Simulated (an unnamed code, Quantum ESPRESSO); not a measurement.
# Quantum ESPRESSO and the unnamed code on the carriers of LiHF2, part 2 of 4

Aim: do two plane-wave programs agree on the gap, masses and deformation potentials of LiHF2?

Quantum ESPRESSO 7.5 and the unnamed code; DFT LDA, scalar-relativistic, plane waves, GBRV ultrasoft pseudopotentials (the session's first sound run).

So far, gap on the ground-state mesh (eV): step 2 (ground state, Quantum ESPRESSO) 8.20.

## Step 3: Bands over the whole zone, Quantum ESPRESSO

Transport needs the bands over the whole zone. They are solved at fixed density on 12×12×12 points, with empty bands.

Contents of nscf.in:

```
&CONTROL
  verbosity = 'high'
  calculation = 'nscf'
  prefix      = 'x'
  outdir      = './tmp'
  pseudo_dir  = './pseudo'
/
&SYSTEM
  nbnd = 19
  ibrav       = 0
  nat         = 4
  ntyp        = 3
  ecutwfc     = 45.0
  ecutrho     = 270.0
  occupations = 'fixed'
/
&ELECTRONS
  diago_full_acc = .true.
  diago_thr_init = 1.0d-9
  conv_thr         = 1.0d-12
  mixing_beta      = 0.7
  electron_maxstep = 100
/
ATOMIC_SPECIES
 Li      6.9400  Li.upf
 H       1.0080  H.upf
 F      18.9984  F.upf
CELL_PARAMETERS angstrom
     1.441544658    0.832276197    4.339390717
    -1.441544658    0.832276197    4.339390717
     0.000000000   -1.664552393    4.339390717
ATOMIC_POSITIONS crystal
 Li     0.000000000   0.000000000   0.000000000
 H      0.500000000   0.500000000   0.500000000
 F      0.412503958   0.412503958   0.412503958
 F      0.587496042   0.587496042   0.587496042
K_POINTS automatic
 12 12 12 0 0 0
```

Run with:

```sh
$ OMP_NUM_THREADS=1 mpirun -n 4 pw.x -nk 4 -in nscf.in > nscf.out
```

Output:

```text
[banner, memory and clock lines left out]
Program PWSCF v.7.5

     Atomic positions and unit cell read from directory:
     ./tmp/x.save/

     Message from routine setup:
     using ibrav=0 with symmetry is DISCOURAGED, use correct ibrav instead

     G-vector sticks info

     bravais-lattice index     =            0
     lattice parameter (alat)  =       8.7829  a.u.
     unit-cell volume          =     210.8008 (a.u.)^3
     number of atoms/cell      =            4
     number of atomic types    =            3
     number of electrons       =        18.00
     number of Kohn-Sham states=           19
     kinetic-energy cutoff     =      45.0000  Ry
     charge density cutoff     =     270.0000  Ry
     Exchange-correlation=  SLA  PZ   NOGX NOGC
                           (   1   1   0   0   0   0   0)

     celldm(1)=   8.782866  celldm(2)=   0.000000  celldm(3)=   0.000000
     celldm(4)=   0.000000  celldm(5)=   0.000000  celldm(6)=   0.000000

     crystal axes: (cart. coord. in units of alat)
               a(1) = (   0.310164   0.179073   0.933666 )
               a(2) = (  -0.310164   0.179073   0.933666 )
               a(3) = (   0.000000  -0.358146   0.933666 )

     reciprocal axes: (cart. coord. in units 2 pi/alat)
               b(1) = (  1.612053  0.930719  0.357016 )
               b(2) = ( -1.612053  0.930719  0.357016 )
               b(3) = (  0.000000 -1.861438  0.357016 )

     PseudoPot. # 1 for Li read from file:
     ./pseudo/Li.upf
     Pseudo is Ultrasoft, Zval =  3.0
     Using radial grid of  751 points,  5 beta functions with:
                l(1) =   0
                l(2) =   0
                l(3) =   0
                l(4) =   1
                l(5) =   1
     Q(r) pseudized with 10 coefficients,  rinner =    1.150   1.150   1.150

     PseudoPot. # 2 for H  read from file:
     ./pseudo/H.upf
     Pseudo is Ultrasoft, Zval =  1.0
     Using radial grid of  615 points,  2 beta functions with:
                l(1) =   0
                l(2) =   0
     Q(r) pseudized with  8 coefficients,  rinner =    0.700

     PseudoPot. # 3 for F  read from file:
     ./pseudo/F.upf
     Pseudo is Ultrasoft, Zval =  7.0
     Using radial grid of  799 points,  4 beta functions with:
                l(1) =   0
                l(2) =   0
                l(3) =   1
                l(4) =   1
     Q(r) pseudized with  8 coefficients,  rinner =    0.950   0.950   0.950

     atomic species   valence    mass     pseudopotential
     Li                3.00     6.94000     Li( 1.00)
     H                 1.00     1.00800     H ( 1.00)
     F                 7.00    18.99840     F ( 1.00)

     12 Sym. Ops., with inversion, found

   Cartesian axes

     site n.     atom                  positions (alat units)
         1        Li     tau(   1) = (   0.0000000   0.0000000   0.0000000  )
         2        H      tau(   2) = (   0.0000000   0.0000000   1.4004984  )
         3        F      tau(   3) = (  -0.0000000   0.0000000   1.1554223  )
         4        F      tau(   4) = (  -0.0000000   0.0000000   1.6455745  )

   Crystallographic axes

     site n.     atom                  positions (cryst. coord.)
         1        Li     tau(   1) = (  0.0000000  0.0000000  0.0000000  )
         2        H      tau(   2) = (  0.5000000  0.5000000  0.5000000  )
         3        F      tau(   3) = (  0.4125040  0.4125040  0.4125040  )
         4        F      tau(   4) = (  0.5874960  0.5874960  0.5874960  )

     number of k points=   189
                       cart. coord. in units 2pi/alat
        k(    1) = (   0.0000000   0.0000000   0.0000000), wk =   0.0011574
        k(    2) = (   0.0000000  -0.1551199   0.0297513), wk =   0.0069444
        k(    3) = (   0.0000000  -0.3102397   0.0595026), wk =   0.0069444
        k(    4) = (   0.0000000  -0.4653596   0.0892539), wk =   0.0069444
        k(    5) = (   0.0000000  -0.6204795   0.1190053), wk =   0.0069444
        k(    6) = (   0.0000000  -0.7755993   0.1487566), wk =   0.0069444
        [...]

                       cryst. coord.
        k(    1) = (   0.0000000   0.0000000   0.0000000), wk =   0.0011574
        k(    2) = (   0.0000000   0.0000000   0.0833333), wk =   0.0069444
        k(    3) = (   0.0000000   0.0000000   0.1666667), wk =   0.0069444
        k(    4) = (  -0.0000000  -0.0000000   0.2500000), wk =   0.0069444
        k(    5) = (   0.0000000   0.0000000   0.3333333), wk =   0.0069444
        k(    6) = (   0.0000000   0.0000000   0.4166667), wk =   0.0069444
        [...]

     Dense  grid:    15745 G-vectors     FFT dimensions: (  45,  45,  45)

     Smooth grid:     8585 G-vectors     FFT dimensions: (  40,  40,  40)

     The potential is recalculated from file :
     ./tmp/x.save/charge-density

     Starting wfcs are   14 randomized atomic wfcs +    5 random wfcs

     Band Structure Calculation
     Davidson diagonalization with overlap

     Computing kpt #:     1  of    48 on this pool

     Computing kpt #:     2  of    48 on this pool

     Computing kpt #:     3  of    48 on this pool

     Computing kpt #:     4  of    48 on this pool

     Computing kpt #:     5  of    48 on this pool

     Computing kpt #:     6  of    48 on this pool

     Computing kpt #:     7  of    48 on this pool

     Computing kpt #:     8  of    48 on this pool

     Computing kpt #:     9  of    48 on this pool

     Computing kpt #:    10  of    48 on this pool

     Computing kpt #:    11  of    48 on this pool

     Computing kpt #:    12  of    48 on this pool

     Computing kpt #:    13  of    48 on this pool

     Computing kpt #:    14  of    48 on this pool

     Computing kpt #:    15  of    48 on this pool

     Computing kpt #:    16  of    48 on this pool

[...]
Computing kpt #:    41  of    48 on this pool

     Computing kpt #:    42  of    48 on this pool

     Computing kpt #:    43  of    48 on this pool

     Computing kpt #:    44  of    48 on this pool

     Computing kpt #:    45  of    48 on this pool

     Computing kpt #:    46  of    48 on this pool

     Computing kpt #:    47  of    48 on this pool

     Computing kpt #:    48  of    48 on this pool

     ethr =  1.00E-09,  avg # of iterations = 24.9

     End of band structure calculation

          k = 0.0000 0.0000 0.0000 (  1073 PWs)   bands (ev):

   -40.0568 -21.7578 -20.2212  -6.7780  -1.2748  -1.2748  -1.1954  -1.1021
    -1.1021   7.3168  12.0777  16.3061  17.7372  19.4480  19.4480  23.3402
    23.3402  25.1109  27.4492

          k = 0.0000-0.1551 0.0298 (  1066 PWs)   bands (ev):

   -40.0537 -21.7335 -20.2083  -6.7406  -1.5039  -1.3097  -1.2789  -1.1273
    -1.1138   7.5401  12.3221  16.2373  17.5768  19.3776  19.4313  21.5437
    23.3485  26.8579  27.3015

          k = 0.0000-0.3102 0.0595 (  1075 PWs)   bands (ev):

   -40.0454 -21.6658 -20.1732  -6.6378  -2.0178  -1.5305  -1.4002  -1.1993
    -1.1854   8.1268  12.9865  15.9333  17.3025  18.9993  19.3837  19.6822
    23.3073  25.7605  27.8764

          k = 0.0000-0.4654 0.0893 (  1075 PWs)   bands (ev):

   -40.0340 -21.5703 -20.1257  -6.4973  -2.6122  -1.9027  -1.5144  -1.3029
    -1.2689   8.9039  13.8679  15.2708  17.1077  18.1564  18.7894  19.3168
    23.1514  24.0090  28.7726

     [... levels at further points cut ...]
          k = 0.0000 0.0000-0.5355 (  1074 PWs)   bands (ev):

   -40.0564 -21.4850 -20.6023  -5.5324  -2.8795  -1.4807  -1.4807  -0.8827
    -0.8827   8.1881  11.7608  14.8781  19.0606  19.0606  21.8873  23.9835
    24.7986  24.7986  27.1485

     highest occupied, lowest unoccupied level (ev):    -0.8823    7.3168

     XML data file, pseudopotentials, collected wavefunctions
```

This step gave:

* gap on the band mesh: 8.199 eV

## Step 4: Effective masses, Quantum ESPRESSO

Central differences along 13 directions give the curvature at each extremum. Two step lengths are used, which the caption names.

bands.in, as its differences from nscf.in of step 3:

```diff
@@ -2,3 +2,3 @@
   verbosity = 'high'
-  calculation = 'nscf'
+  calculation = 'bands'
   prefix      = 'x'
@@ -36,3 +36,12 @@
  F      0.587496042   0.587496042   0.587496042
-K_POINTS automatic
- 12 12 12 0 0 0
+K_POINTS crystal
+ 159
+   0.000000000  0.000000000  0.000000000 1
+   0.001835432 -0.001835432  0.000000000 1
+   0.001059687  0.001059687 -0.002119374 1
+   0.005525084  0.005525084  0.005525084 1
+   0.002047158 -0.000548534 -0.001498624 1
+   0.000548534 -0.002047158  0.001498624 1
+   0.005204670  0.002608978  0.003906824 1
+  -0.002608978 -0.005204670 -0.003906824 1
+      [... 151 more points cut here ...]
```

Run with:

```sh
$ OMP_NUM_THREADS=1 mpirun -n 4 pw.x -nk 4 -in bands.in > bands.out
```

Output:

```text
[banner, memory and clock lines left out]
Program PWSCF v.7.5

     Atomic positions and unit cell read from directory:
     ./tmp/x.save/

     Message from routine setup:
     using ibrav=0 with symmetry is DISCOURAGED, use correct ibrav instead

     G-vector sticks info

     bravais-lattice index     =            0
     lattice parameter (alat)  =       8.7829  a.u.
     unit-cell volume          =     210.8008 (a.u.)^3
     number of atoms/cell      =            4
     number of atomic types    =            3
     number of electrons       =        18.00
     number of Kohn-Sham states=           19
     kinetic-energy cutoff     =      45.0000  Ry
     charge density cutoff     =     270.0000  Ry
     Exchange-correlation=  SLA  PZ   NOGX NOGC
                           (   1   1   0   0   0   0   0)

     celldm(1)=   8.782866  celldm(2)=   0.000000  celldm(3)=   0.000000
     celldm(4)=   0.000000  celldm(5)=   0.000000  celldm(6)=   0.000000

     crystal axes: (cart. coord. in units of alat)
               a(1) = (   0.310164   0.179073   0.933666 )
               a(2) = (  -0.310164   0.179073   0.933666 )
               a(3) = (   0.000000  -0.358146   0.933666 )

     reciprocal axes: (cart. coord. in units 2 pi/alat)
               b(1) = (  1.612053  0.930719  0.357016 )
               b(2) = ( -1.612053  0.930719  0.357016 )
               b(3) = (  0.000000 -1.861438  0.357016 )

     PseudoPot. # 1 for Li read from file:
     ./pseudo/Li.upf
     Pseudo is Ultrasoft, Zval =  3.0
     Using radial grid of  751 points,  5 beta functions with:
                l(1) =   0
                l(2) =   0
                l(3) =   0
                l(4) =   1
                l(5) =   1
     Q(r) pseudized with 10 coefficients,  rinner =    1.150   1.150   1.150

     PseudoPot. # 2 for H  read from file:
     ./pseudo/H.upf
     Pseudo is Ultrasoft, Zval =  1.0
     Using radial grid of  615 points,  2 beta functions with:
                l(1) =   0
                l(2) =   0
     Q(r) pseudized with  8 coefficients,  rinner =    0.700

     PseudoPot. # 3 for F  read from file:
     ./pseudo/F.upf
     Pseudo is Ultrasoft, Zval =  7.0
     Using radial grid of  799 points,  4 beta functions with:
                l(1) =   0
                l(2) =   0
                l(3) =   1
                l(4) =   1
     Q(r) pseudized with  8 coefficients,  rinner =    0.950   0.950   0.950

     atomic species   valence    mass     pseudopotential
     Li                3.00     6.94000     Li( 1.00)
     H                 1.00     1.00800     H ( 1.00)
     F                 7.00    18.99840     F ( 1.00)

     12 Sym. Ops., with inversion, found

   Cartesian axes

     site n.     atom                  positions (alat units)
         1        Li     tau(   1) = (   0.0000000   0.0000000   0.0000000  )
         2        H      tau(   2) = (   0.0000000   0.0000000   1.4004984  )
         3        F      tau(   3) = (  -0.0000000   0.0000000   1.1554223  )
         4        F      tau(   4) = (  -0.0000000   0.0000000   1.6455745  )

   Crystallographic axes

     site n.     atom                  positions (cryst. coord.)
         1        Li     tau(   1) = (  0.0000000  0.0000000  0.0000000  )
         2        H      tau(   2) = (  0.5000000  0.5000000  0.5000000  )
         3        F      tau(   3) = (  0.4125040  0.4125040  0.4125040  )
         4        F      tau(   4) = (  0.5874960  0.5874960  0.5874960  )

     number of k points=   159
                       cart. coord. in units 2pi/alat
        k(    1) = (   0.0000000   0.0000000   0.0000000), wk =   0.0125786
        k(    2) = (   0.0059176  -0.0000000  -0.0000000), wk =   0.0125786
        k(    3) = (  -0.0000000   0.0059176  -0.0000000), wk =   0.0125786
        k(    4) = (  -0.0000000  -0.0000000   0.0059176), wk =   0.0125786
        k(    5) = (   0.0041844   0.0041844  -0.0000000), wk =   0.0125786
        k(    6) = (   0.0041844  -0.0041844   0.0000000), wk =   0.0125786
        [...]

                       cryst. coord.
        k(    1) = (   0.0000000   0.0000000   0.0000000), wk =   0.0125786
        k(    2) = (   0.0018354  -0.0018354   0.0000000), wk =   0.0125786
        k(    3) = (   0.0010597   0.0010597  -0.0021194), wk =   0.0125786
        k(    4) = (   0.0055251   0.0055251   0.0055251), wk =   0.0125786
        k(    5) = (   0.0020472  -0.0005485  -0.0014986), wk =   0.0125786
        k(    6) = (   0.0005485  -0.0020472   0.0014986), wk =   0.0125786
        [...]

     Dense  grid:    15745 G-vectors     FFT dimensions: (  45,  45,  45)

     Smooth grid:     8585 G-vectors     FFT dimensions: (  40,  40,  40)

     The potential is recalculated from file :
     ./tmp/x.save/charge-density

     Starting wfcs are   14 randomized atomic wfcs +    5 random wfcs

     Band Structure Calculation
     Davidson diagonalization with overlap

     Computing kpt #:     1  of    40 on this pool

     Computing kpt #:     2  of    40 on this pool

     Computing kpt #:     3  of    40 on this pool

     Computing kpt #:     4  of    40 on this pool

     Computing kpt #:     5  of    40 on this pool

     Computing kpt #:     6  of    40 on this pool

     Computing kpt #:     7  of    40 on this pool

     Computing kpt #:     8  of    40 on this pool

     Computing kpt #:     9  of    40 on this pool

     Computing kpt #:    10  of    40 on this pool

     Computing kpt #:    11  of    40 on this pool

     Computing kpt #:    12  of    40 on this pool

     Computing kpt #:    13  of    40 on this pool

     Computing kpt #:    14  of    40 on this pool

     Computing kpt #:    15  of    40 on this pool

     Computing kpt #:    16  of    40 on this pool

[...]
Computing kpt #:    33  of    40 on this pool

     Computing kpt #:    34  of    40 on this pool

     Computing kpt #:    35  of    40 on this pool

     Computing kpt #:    36  of    40 on this pool

     Computing kpt #:    37  of    40 on this pool

     Computing kpt #:    38  of    40 on this pool

     Computing kpt #:    39  of    40 on this pool

     Computing kpt #:    40  of    40 on this pool

     ethr =  1.00E-09,  avg # of iterations = 35.7

     End of band structure calculation

          k = 0.0000 0.0000 0.0000 (  1073 PWs)   bands (ev):

   -40.0568 -21.7578 -20.2212  -6.7780  -1.2748  -1.2748  -1.1954  -1.1021
    -1.1021   7.3168  12.0777  16.3061  17.7372  19.4480  19.4480  23.3402
    23.3402  25.1109  27.4492

          k = 0.0059-0.0000-0.0000 (  1073 PWs)   bands (ev):

   -40.0568 -21.7578 -20.2212  -6.7779  -1.2751  -1.2749  -1.1956  -1.1021
    -1.1021   7.3171  12.0781  16.3060  17.7369  19.4480  19.4480  23.3342
    23.3403  25.1171  27.4492

          k =-0.0000 0.0059-0.0000 (  1073 PWs)   bands (ev):

   -40.0568 -21.7578 -20.2212  -6.7779  -1.2751  -1.2749  -1.1956  -1.1021
    -1.1021   7.3171  12.0781  16.3060  17.7369  19.4480  19.4480  23.3342
    23.3403  25.1171  27.4490

          k =-0.0000-0.0000 0.0059 (  1073 PWs)   bands (ev):

   -40.0568 -21.7578 -20.2213  -6.7777  -1.2749  -1.2749  -1.1958  -1.1020
    -1.1020   7.3171  12.0774  16.3060  17.7378  19.4479  19.4479  23.3407
    23.3407  25.1112  27.4485

     [... levels at further points cut ...]
          k = 0.0342-0.0342-0.5697 (  1076 PWs)   bands (ev):

   -40.0561 -21.4868 -20.5955  -5.5510  -2.8558  -1.4956  -1.4854  -0.8963
    -0.8829   8.2038  11.7699  14.9050  19.0189  19.0671  21.8019  24.0026
    24.5808  24.8049  26.8127

     XML data file, pseudopotentials, collected wavefunctions
```

Numbers from this step:

```yaml
gap: 8.198 eV
least_direct_gap_at_the_extrema: 8.419 eV
```

Principal masses from central differences at 0.008 and 0.03 1/Å; none where several bands meet, where no mass tensor could be fitted or where the gap at the point is too small for a parabola; 0.04 and 0.08 1/Å away from Γ, extrapolated to zero step, since the plane-wave count jumps with k. Band extrema:

| band | point | k1 | k2 | k3 | valleys in the zone | degeneracy | E - E_VBM (eV) | direct gap there (eV) | m1 (m_e) | m2 (m_e) | m3 (m_e) | DOS mass of one valley (m_e) | conductivity mass (m_e) | non-parabolicity (1/eV) |
| --- | --- | --- | --- | --- | --- | --- | --- | --- | --- | --- | --- | --- | --- | --- |
| conduction | Γ | 0 | 0 | 0 | 1 | 1 | 8.198 | 8.419 | 0.749 | 0.749 | 0.795 | 0.764 | 0.764 | - |
| valence | (0.38,0.44,0.44) | 0.3784 | 0.4434 | 0.4434 | 6 | 1 | 0 | 9.168 | 1.86 | 3.73 | 32.8 | 6.1 | 3.58 | - |
| valence | T | -0.5 | -0.5 | 0.5 | 1 | 2 | -0.0013 | 9.071 | - | - | - | - | - | - |

Cartesian directions of the cell. Directional masses, by row:

| band | point | branch from the edge | offset from the edge (eV) | m along 100 (m_e) | m along 010 (m_e) | m along 001 (m_e) | m along 110 (m_e) | m along 101 (m_e) | m along 011 (m_e) | m along 111 (m_e) |
| --- | --- | --- | --- | --- | --- | --- | --- | --- | --- | --- |
| conduction | Γ | 1 | 0 | 0.749 | 0.749 | 0.796 | 0.749 | 0.771 | 0.771 | 0.764 |
| valence | (0.38,0.44,0.44) | 1 | 0 | 4.74 | 2.33 | 5.08 | 7.65 | 9.12 | 3.86 | 18.6 |
| valence | (0.38,0.44,0.44) | 2 | 0.0891 | 2.31 | 4.33 | 5.4 | 1.97 | 2.23 | 3.47 | 1.83 |
| valence | T | 1 | 0 | 12.1 | 12 | 5.62 | 12.1 | 14.7 | 4.14 | - |
| valence | T | 2 | 0 | 1.71 | 1.71 | 5.62 | 1.71 | 2.25 | 3.7 | 1.79 |

The refined gap is 8.198 eV, 4 meV under the value on the ground-state mesh, which misses an extremum.

[end of part 2 of 4]

[Launcher and loader lines and one remark on files are left out of these logs.]

[Logs are printed without paths, hosts, clocks, repeated set-up lines and the standing remarks that a program may print on its own settings, such as how far it seeks lower states.]

[Hosts, paths, dates, database ids (printed as entryN), source tags and the programs' standing remarks are cut or masked in the printed files.]
